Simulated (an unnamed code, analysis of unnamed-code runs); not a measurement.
# Charge state 0 of V_S (site 2) in Li9S3N (Pm-3m), part 2 of 2

How does the lattice of Li9S3N (Pm-3m) respond to V_S (site 2) at charge 0, and which states lie at the filling edge? The model is a cell of 104 host atoms with 1 S taken out.

unnamed code; plane-wave PAW DFT, PBEsol; relaxation and single points of a defect supercell.

So far: Set-up; Relaxation, PBEsol.

### 3. Single point

Level of this step: plane-wave PAW DFT, PBEsol; single point of a neutral defect supercell on the structure relaxed with PBEsol (unnamed code).

This run also reports how far each state near the gap is spread.

Contents of q0.point/input.yaml:

```yaml
crystal:
  checkpoint: "../q0.relax_smeared.run"
  host: checkpoint
basis:
  ecutwfc: 420
  xc_grid: 2
hamiltonian:
  xc: pbesol
kpoints:
  mp_grid: { grid: [1, 1, 1] }
scf:
  occupations: { method: fermi_dirac, width: 0.01 }
  max_iter: 100
output:
  forces: true
  eigenvalues: true
  charged_corrections:
    epsilon: 4.54
    static_epsilon: 11.18
    defect_position: [0.25, 0.25, 0.5]
  eigenstates: { localisation: true }
  populations: true
  band_densities: [{ bands: [v1, v1] }, { bands: [c1, c1] }]
  write_density: true
  write_potential: true
  volumetric_format: npy
checkpoint:
  read: "../q0.relax_smeared.run"
  write: "../q0.point.run"
  compress: false
  write_wavefunctions: false
  write_every: 100000
```

Started as:

```sh
$ dft run input.yaml --threads 4 --pin off --max-ram 7536MiB --backend cpu --events-out ev --progress --plain --runs-dir out
```

Numbers of over 12 decimals in the logs are rounded to 6 here.

Log:

```text
[...]
crystal.checkpoint: the structure is that of <dir>, a `relax` run, at its step 4: its result, under pbesol at a charge of 0 e; 103 atoms read, 0 with a starting moment; crystal.structure_sha256 for this input is
[...]
Crystal: 103 atoms, lattice volume = 1298.402 Å³
Basis set: ecut = 420 eV, 25413 PW (Γ), exchange–correlation on 150×150×150 points (8 copies of the dense FFT grid, shifted against one another)
Bands: 300, of which v1, the nominal top of the filled ones, is band 197 counted from 1 (196 counted from 0)
Symmetry: 1 space group operations
[...]
k-points: 1
[...]
SCF iter   1: F=—  HF=-38102.177093 eV  |F-HF|=—  |Δ(HF+E_count)|=         —  Δρ=1.66e-8  dr2=2.20e-12  ethr=1.00e-12  ⟨swp⟩=3.0  Hψ=687  notcnv=0
[...]
SCF iter   6: F=-38102.177093 eV  HF=-38102.177093 eV  |F-HF|=0.00e0  |Δ(HF+E_count)|=  7.28e-12  Δρ=1.06e-11  dr2=2.42e-18  ethr=1.00e-12  ⟨swp⟩=1.0  Hψ=508  notcnv=0
SCF 1 converged in 6 iterations: F = -38102.177093 eV  dr2 = 2.42e-18
[...]
SCF converged after 6 iterations
Free energy (F): -38102.177093 eV
[...]
Internal energy: -38102.177093 eV  (E = F + TS)
E sigma→0 (E₀):  -38102.177093 eV
Fermi energy:    5.308249 eV
[...]
--- Forces (eV/Å), atoms counted from 1 ---
  atom   1  Li     0.00573587    -0.00348902     0.00007530
  atom   2  Li     0.00032997     0.00078977    -0.00198164
  atom   3  Li     0.00305878     0.00377086    -0.00003563
  [... 3 atoms left out ...]
  atom   7  Li     0.00231505    -0.00264950     0.00108131
  atom   8  Li    -0.00127163     0.00291891     0.00258281
  atom   9  Li    -0.00414180    -0.00391849     0.00248634
  [... 5 atoms left out ...]
  atom  15  Li    -0.00219450    -0.00366766    -0.00013633
  [... 1 atom left out ...]
  atom  17  Li    -0.00094619     0.00047767    -0.00434250
  atom  18  Li     0.00080130     0.00088578    -0.00168888
  atom  19  Li     0.00175864     0.00203362    -0.00324921
  atom  20  Li    -0.00067234     0.00106857    -0.00167630
  [... 83 atoms left out ...]
  max |Σ_I F_I| component: 5.52e-6 eV/Å
--- Band table (eV) ---
[...]
--- Löwdin populations: 103 sites ---
  site symbol       q [e]
     0     Li      2.4225
     1     Li      2.3616
     2     Li      2.4215
  [... 3 atoms left out ...]
     6     Li      2.4048
     7     Li      2.4217
     8     Li      2.4210
  [... 5 atoms left out ...]
    14     Li      2.4218
  [... 1 atom left out ...]
    16     Li      2.4205
    17     Li      2.4201
    18     Li      2.4208
    19     Li      2.4049
  [... 83 atoms left out ...]
  spilling = 0.017169 (of n_electrons = 394.000000)
--- Band densities, each state counted as filled ---
  window                                       electrons  max residual (eV)  cut levels
  bands: [v1, v1]                               2.000000            1.5e-10           0
  bands: [c1, c1]                               2.000000            9.4e-10           0
```

The job ended after 14 s (4 threads of Arm Neoverse V1, shared host; peak memory 1.4 GiB; 52 s of CPU time).

States next to the filling edge at the first k-point, on the run's own zero (eigenstates.tsv). The participation number counts the atoms that a state is spread over, of 103; bands count from 0.

| spin | band | energy (eV) | occupation | participation | largest share on | share |
| --- | --- | --- | --- | --- | --- | --- |
| both | 191 | 3.397 | 2.00 | 16.1 | N13 | 0.14 |
| both | 192 | 3.407 | 2.00 | 20.2 | N13 | 0.08 |
| both | 193 | 3.487 | 2.00 | 25.2 | N13 | 0.07 |
| both | 194 | 3.508 | 2.00 | 20.8 | N25 | 0.11 |
| both | 195 | 3.508 | 2.00 | 20.7 | N51 | 0.11 |
| both | 196 | 4.661 | 2.00 | 19.3 | Li1 | 0.08 |
| both | 197 | 5.955 | 0.00 | 86.7 | Li91 | 0.01 |
| both | 198 | 6.059 | 0.00 | 89.9 | Li82 | 0.01 |
| both | 199 | 6.556 | 0.00 | 64.2 | Li84 | 0.04 |
| both | 200 | 7.170 | 0.00 | 16.3 | Li7 | 0.14 |
| both | 201 | 7.200 | 0.00 | 36.2 | Li1 | 0.06 |

Under PBEsol at the zone centre alone, the highest filled state is spread over 19 of 103 atoms, and the lowest empty one, 1.29 eV above it, is spread over 87 of 103 atoms.

Löwdin populations of the atoms near the centre, and their excess over far atoms of the same element, which can also hold differences between inequivalent host sites (the log counts sites from 0):

```csv
atom,distance from the centre (Å),electrons,excess
Li1,2.48,2.422,0.060
Li3,2.48,2.421,0.059
Li15,2.48,2.422,0.059
Li8,2.48,2.422,0.059
Li19,2.49,2.421,0.058
Li9,2.49,2.421,0.058
Li18,2.49,2.420,0.057
Li17,2.49,2.420,0.058
```

Smooth density of the highest filled band in the ac plane at fractional y = 0.250, through the centre, with atoms of Li and S within 0.45 Å of it.

Values in Å⁻³, 13 rows by 16 columns, each cell a mean:
```
0.001 0.000 0.000 0.000 0.000 0.000 0.000 0.000 0.001 0.001 0.000 0.001 0.001 0.000 0.001 0.001
0.001 0.000 0.000 0.000 0.001 0.000 0.000 0.001 0.003 0.003 0.002 0.001 0.000 0.001 0.003 0.004
0.002 0.001 0.000 0.002 0.003 0.000 0.001 0.001 0.008 0.007 0.002 0.001 0.001 0.002 0.005 0.010
0.005 0.002 0.003 0.008 0.009 0.005 0.001 0.005 0.002 0.001 0.001 0.000 0.000 0.000 0.001 0.002
0.001 0.004 0.018 0.031 0.033 0.022 0.008 0.001 0.001 0.000 0.000 0.000 0.000 0.000 0.000 0.001
0.004 0.015 0.035 0.046 0.048 0.039 0.021 0.006 0.001 0.000 0.000 0.000 0.000 0.000 0.000 0.001
0.006 0.019 0.039 0.050 0.051 0.043 0.025 0.008 0.002 0.000 0.000 0.000 0.000 0.000 0.000 0.001
0.003 0.013 0.032 0.044 0.046 0.036 0.018 0.004 0.001 0.000 0.000 0.000 0.000 0.000 0.000 0.000
0.002 0.003 0.014 0.026 0.028 0.018 0.005 0.002 0.002 0.000 0.000 0.000 0.000 0.000 0.000 0.001
0.004 0.002 0.001 0.005 0.006 0.002 0.001 0.005 0.003 0.003 0.001 0.000 0.001 0.001 0.002 0.003
0.002 0.000 0.000 0.001 0.002 0.000 0.000 0.001 0.008 0.007 0.003 0.001 0.001 0.002 0.005 0.009
0.001 0.000 0.000 0.000 0.000 0.000 0.000 0.001 0.002 0.003 0.001 0.000 0.000 0.001 0.002 0.003
0.001 0.000 0.000 0.000 0.000 0.000 0.000 0.000 0.001 0.001 0.000 0.001 0.001 0.000 0.001 0.001
```
Columns run along a (10.9 Å), rows up along c (10.9 Å). Atoms in or near the plane, at fractional coordinates: Li at (0.25, 0.24), S at (0.25, 0.00), S at (0.00, 0.25), Li at (0.25, 0.76), S at (0.00, 0.75), Li at (0.75, 0.25), S at (0.75, 0.00), S at (0.50, 0.25), Li at (0.75, 0.75), S at (0.75, 0.50), S at (0.50, 0.75).

Smooth density of the lowest empty band in the ac plane at fractional y = 0.250, through the centre, with atoms of Li and S within 0.45 Å of it.

Ten steps, logarithmic in the rise over the least value, from '_' (0.00 × 1e-3 Å⁻³) to '@' (8.56 × 1e-3 Å⁻³), each cell a mean:
```
@@@@@@@@%%##**--::**##%%@@@@@@@@@@@@@@%%%%##++::++##%%%%@@@@@@
@@@@@@%%##**--____--**##%%@@@@@@@@@@%%##**++::__::++**##%%@@@@
%%%%####**==..____..==**####%%%%%%####**++::______::==**####%%
++++====--::________::--====++++======--::__________::--======
======::________________..==++==++++--..______________..--++++
**####==..____________..==####**##%%**--..__________..--**%%##
==****--..____________..--****++**##++::______________::++##**
--::::....____________....::::------::::..__________..::::::--
####**++--::________::--++**########**++==::______::==++**####
%%%%%%**++--________--++**##%%%%%%%%%%##**==..__..--**##%%%%%%
@@@@%%##++--..____..--++##%%@@@@@@@@@@%%##**--__--**##%%@@@@@@
@@@@%%##**--..____..--**##%%@@@@@@@@@@%%%%##++--++##%%%%@@@@@@
@@@@%%##**--..____..--**##%%@@@@@@@@@@%%%%##==::==##%%%%@@@@@@
@@@@%%##++--..____..--++##%%@@@@@@@@%%%%##++::__::++**%%%%@@@@
%%%%##**==::________::==**##%%%%%%%%##**++--______--++**##%%%%
**++====::..________..::--==++****++++==--..______..--==++++**
::----..________________..----::--==::..______________..::==--
**####==..____________..==####**##%%**--..____________--**%%##
++##**==..____________..--**##**####++--..____________--++####
::::::....____________....::--::----::..______________..::----
******++==--..____..--==++**********++++--..______..--==++****
@@%%%%##**++::____::++**##%%%%%%%%%%%%##++--____..--++##%%%%%%
@@@@@@%%%%**++..__==**##%%@@@@@@@@@@@@%%##**--__--**##%%@@@@@@
@@@@@@@@%%##**==--**##%%@@@@@@@@@@@@@@%%%%##++--++##%%%%@@@@@@
```
Columns run along a (10.9 Å), rows up along c (10.9 Å). Atoms in or near the plane, at fractional coordinates: Li at (0.25, 0.24), S at (0.25, 0.00), S at (0.00, 0.25), Li at (0.25, 0.76), S at (0.00, 0.75), Li at (0.75, 0.25), S at (0.75, 0.00), S at (0.50, 0.25), Li at (0.75, 0.75), S at (0.75, 0.50), S at (0.50, 0.75).

Valence density in the ac plane at fractional y = 0.250, through the centre, with atoms of Li and S within 0.45 Å of it. It is the smooth field of the valence electrons, not physical close to the nuclei.

Ten steps, logarithmic in the rise over the least value, from '0' (0.0 e/Å³) to '9' (6.4 e/Å³), each cell a mean:
```
0001356556531000001245656542100
0001235555321000000134555431000
2111123333211112211112333211112
4432111121112344432111111111234
6553113673113456654211353112456
4554215995123564564312898213465
5653213663123565564211687212456
5542110000112455543211121112345
3321100000011233321111222111123
1110000000000111111123444321111
0000000000000000000235666532000
0000000000000000001245545542100
0000000000000000001245656542100
0000000000000000000134555431000
2111000000001112211112333211112
4432100000012344432111111111234
6543111221113456653211353112356
4554215884123564564312898213465
5653215995123565554211686212455
5542111441112455543211121112345
3321112222111233322111222111223
1111123444211111111123444321111
0001245665421000000235565532100
0001356446531000001245545542100
```
Columns run along a (10.9 Å), rows up along c (10.9 Å). Atoms in or near the plane, at fractional coordinates: Li at (0.25, 0.24), S at (0.25, 0.00), S at (0.00, 0.25), Li at (0.25, 0.76), S at (0.00, 0.75), Li at (0.75, 0.25), S at (0.75, 0.00), S at (0.50, 0.25), Li at (0.75, 0.75), S at (0.75, 0.50), S at (0.50, 0.75).

From the caveats of place-levels on the PBEsol run of this state at the zone centre alone, each cut to its opening words:

- charge 0: its only k-point is the zone centre, where a defect's energies can be off by tenths of an eV or more

### 4. Results

- charge: 0
- total moment: none, the run has no spin polarisation
- energy gained in the first finished relaxation of this state as set up: 0.26 eV, from the randomly displaced start
- largest displacement from the ideal sites: 0.14 Å
- atoms nearest to the centre: Li 2.48, Li 2.48, Li 2.48, Li 2.48, Li 2.49, Li 2.49, Li 2.49, Li 2.49 Å
- highest filled state at the first k-point: spread over 19 of 103 atoms
- lowest empty state at the first k-point: 1.29 eV above it, spread over 87 of 103 atoms

In words: At charge 0 the cell relaxes by 0.26 eV from its start (a figure that depends in part on that start) in its first finished relaxation; after the last one (PBEsol) atoms stand up to 0.14 Å from the ideal sites; at the first k-point the highest filled state is spread over 19 of 103 atoms and the lowest empty one lies 1.29 eV above it. place-levels (PBEsol) holds charge 0 at 0 μB, and puts (+1/0) at 1.15 eV above the valence top, with a gap of 2.37 eV. The energy fell by 0.259 eV from the randomly displaced start; against the sites as typed, Li7 ends farthest off, by 0.14 Å, once the mean shift is taken out. Keep in mind: sampling at the zone centre alone can move energies of charged and open-shell states by tenths of an eV or more in cells of this size; PBEsol makes the gap too small and tends to spread out bound carriers.

[Logs are printed without paths, hosts, clocks, repeated set-up lines and the standing remarks that a program may print on its own settings, such as how far it seeks lower states.]

[Hosts, paths, dates, database ids (printed as entryN), source tags and the programs' standing remarks are cut or masked in the printed files.]

[A defect's name tells the site on which it was built; relaxed atoms can leave that site.]

[For some hosts the program warned that the k-mesh of the response run may be too coarse for force constants and the static dielectric constant; such warnings are not shown here.]
